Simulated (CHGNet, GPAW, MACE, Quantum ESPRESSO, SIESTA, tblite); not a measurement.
# Generalised stacking fault on (110) of BePd (80 atoms) in SIESTA, part 2 of 2

How do the settings of SIESTA change the result for generalised stacking fault on (110) of BePd (80 atoms)? A plane-wave run serves as the yardstick.

Program: SIESTA 5.4.2; the method stands at each step. Banners, paths, timers and routine set-up lines are dropped from the logs unmarked, and long logs keep their key lines alone; longer cuts are marked. The potentials were converted by us to PSML.

So far. Step 2 (PBE, SZ, shift 0.01 Ry, mesh 300 Ry): Forces lie 85 % from the reference's. Step 3 (PBE, DZ, shift 0.01 Ry, mesh 300 Ry): Against the first run (85 %), the force difference from the reference is 81 %, with 760 basis functions against 480.

In doubt: a PseudoDojo file used here is known to give poor structures and forces (steps 2, 3), which bears on pressures, cells, forces and phonons.

## Step 4: PBE, DZP, shift 0.01 Ry, mesh 300 Ry

Method: Kohn-Sham DFT, PBE, PseudoDojo 0.4.1 norm-conserving pseudopotentials (converted to PSML), numerical atomic orbitals (DZP), diagonalisation.

input.fdf reads:

```
SystemLabel cell
NumberOfAtoms 80
NumberOfSpecies 2
%block ChemicalSpeciesLabel
  1 4 Be
  2 46 Pd
%endblock ChemicalSpeciesLabel
LatticeConstant 1.0 Ang
%block LatticeVectors
  5.62600 0.00000 0.00000
  0.00000 7.95637 0.00000
  1.87531 0.00000 19.89091
%endblock LatticeVectors
PAO.BasisSize DZP
PAO.EnergyShift 0.01 Ry
XC.Functional GGA
XC.Authors PBE
MeshCutoff 300 Ry
%block kgrid_Monkhorst_Pack
  1 0 0 0.0
  0 1 0 0.0
  0 0 1 0.0
%endblock kgrid_Monkhorst_Pack
SolutionMethod diagon
OccupationFunction FD
ElectronicTemperature 580 K
SCF.Mixer.Method Pulay
SCF.Mixer.Weight 0.05
SCF.Mixer.History 8
SCF.Mix Hamiltonian
MaxSCFIterations 300
SCF.DM.Tolerance 1e-04
SCF.H.Tolerance 1.0e-3 eV
WriteForces T
Write.HirshfeldPop T
Write.VoronoiPop T
Write.DM F
Write.H F
XML.Write F
AtomicCoordinatesFormat Fractional
%block AtomicCoordinatesAndAtomicSpecies
[... 80 atom lines left out: the same atoms as in the first run ...]
%endblock AtomicCoordinatesAndAtomicSpecies
```

The run is started by

```bash
> OMP_NUM_THREADS=1 mpirun -np 2 siesta < input.fdf > output.txt
```

Numbers of over 12 decimals in the logs are rounded to 6 here.

The log of the run:

```text
Version         : 5.4.2
reinit: System Name:
reinit: System Label: cell
initatom: Reading input for the pseudopotentials and atomic orbitals ----------
Species number:   1 Atomic number:    4 Label: Be
Species number:   2 Atomic number:   46 Label: Pd
Ground state valence configuration (from tables):   2s02  2p00  3d00  4f00
Ground state valence configuration (from tables):   5s01  5p00  4d09  4f00
---- Processing specs for species: Be
GGA--PBE XC_GGA_X_PBE--XC_GGA_C_PBE pb
Semicore shell(s) with  2 electrons included in the valence for Be
[... lines left out ...]
SPLIT: Orbitals with angular momentum L= 0
SPLIT: Basis orbitals for state 1s
SPLIT: PAO cut-off radius determined from an
SPLIT: energy shift=  0.010000 Ry
Split based on tail norm
   izeta = 1
                 lambda =    1.000000
                     rc =    1.876701
                 energy =   -7.795970
                kinetic =    7.643663
    potential(screened) =  -15.439632
       potential(ionic) =  -22.265972
SPLIT: Basis orbitals for state 2s
SPLIT: PAO cut-off radius determined from an
SPLIT: energy shift=  0.010000 Ry
Split based on tail norm
   izeta = 1
                 lambda =    1.000000
                     rc =    7.595182
                 energy =   -0.253124
                kinetic =    0.460243
    potential(screened) =   -0.713367
       potential(ionic) =   -3.069244
   izeta = 2
                 rmatch =    5.618426
              splitnorm =    0.150000
                 energy =   -0.129405
                kinetic =    0.771048
    potential(screened) =   -0.900453
       potential(ionic) =   -3.564573
POLgen: Perturbative polarization orbital with L=  1
POLgen: Polarization orbital for state 2s
 POLARIZATION: Iteration to find the polarization
 orbital has failed !!!!!!!!!
 Please try with a Rc no bigger than    1.019249       Bohr
 ... or try the non-perturbative options (see manual)
Generation of polarization orbital failed
Generation of polarization orbital failed
Stopping Program from Node:    0
Stopping Program from Node:    0
```

The program stopped at the start. Reason given: Generation of polarization orbital failed Stopping Program from Node:    0.

## Step 5: All runs compared

Differences are against the plane-wave reference, forces as r.m.s. over components; share is that over the reference's r.m.s. force, slope the least-squares factor from reference forces to these. Total energies of different programs have different zeros and aren't compared.

```tsv
run	Δ force, r.m.s. (meV/Å)	share (%)	slope	Δ pressure (GPa)	cores	CPU time	memory (GiB)
reference	-	-	-	-	4	17 min	2.8
SIESTA PBE, SZ, shift 0.01 Ry, mesh 300 Ry (coarse)	475	85.2	1.238	57.7	1	-	-
SIESTA PBE, DZ, shift 0.01 Ry, mesh 300 Ry (coarse)	450	80.6	1.081	11.1	2	-	-
```

Rows marked coarse were listed beforehand as settings not expected to be converged; some can still land near the reference.

CPU time is summed over cores on a shared host, where runs went side by side, so it is rough. Memory under MPI is the largest rank's times the ranks.

A second geometry, displaced anew (every atom was moved at random, 0.08 Å r.m.s. a Cartesian component), gives an energy difference that all programs can be tested on. The reference puts it at 32.08 meV/atom.

```tsv
run	energy less the first geometry's (meV/atom)	error (meV/atom)	force share at the second geometry (%)
SIESTA PBE, SZ, shift 0.01 Ry, mesh 300 Ry	52.74	20.7	75.6
SIESTA PBE, DZ, shift 0.01 Ry, mesh 300 Ry	48.76	16.7	63.3
```

Further runs of this program without a result: SIESTA PBE, SZP, shift 0.01 Ry, mesh 300 Ry (stopped at the start).

## Step 6: Results

```json
{
  "nearest in forces": "SIESTA PBE, DZ, shift 0.01 Ry, mesh 300 Ry (coarse), 81 %"
}
```

**Reading.** Runs with settings chosen to be coarse differ by 81 % (SIESTA PBE, DZ, shift 0.01 Ry, mesh 300 Ry) to 85 % (SIESTA PBE, SZ, shift 0.01 Ry, mesh 300 Ry), their programs' other errors included. Of the electronic-structure runs, SIESTA PBE, DZ, shift 0.01 Ry, mesh 300 Ry comes nearest, at 81 %, too far off to be of use; its pressure misses by +11.1 GPa. In pressure, SIESTA PBE, SZ, shift 0.01 Ry, mesh 300 Ry misses by +57.7 GPa, at the same functional. The energy difference between the two geometries, 32.1 meV/atom in the reference, is met best by SIESTA PBE, DZ, shift 0.01 Ry, mesh 300 Ry (coarse) (+16.7) and worst by SIESTA PBE, SZ, shift 0.01 Ry, mesh 300 Ry (coarse) (+20.7). The reference's pressure holds the uncorrected Pulay stress of its 55 Ry basis, so small pressure differences, and their order, may be the reference's own error. A potential file of the SIESTA runs is in doubt, which bears on their forces and pressure. The cell is under 6 Å thick along one periodic direction, so every atom has periodic images of itself close by, which move with it and show among its neighbours and in g(r). The reference's stress is far from hydrostatic: its diagonal is 16.8, 2.0, 7.6 GPa, compression counted positive. The host structure and its lattice constant were typed by rule, without a check against the phase diagram. The reference's pressure of 8.8 GPa says that the cell would expand at this level of theory. The electronic-structure runs sample only Γ, in a cell whose shortest periodic width is 6 Å, which is coarse for a cell with partly filled levels.

[Also dropped from logs without a mark: logging warnings of Python, and SIESTA's first energy breakdown and zero terms.]

[Logs are printed without paths, hosts, clocks, repeated set-up lines and the standing remarks that a program may print on its own settings, such as how far it seeks lower states.]

[Hosts, paths, dates, database ids (printed as entryN), source tags and the programs' standing remarks are cut or masked in the printed files.]

[This study's Quantum ESPRESSO runs used version 7.5.]
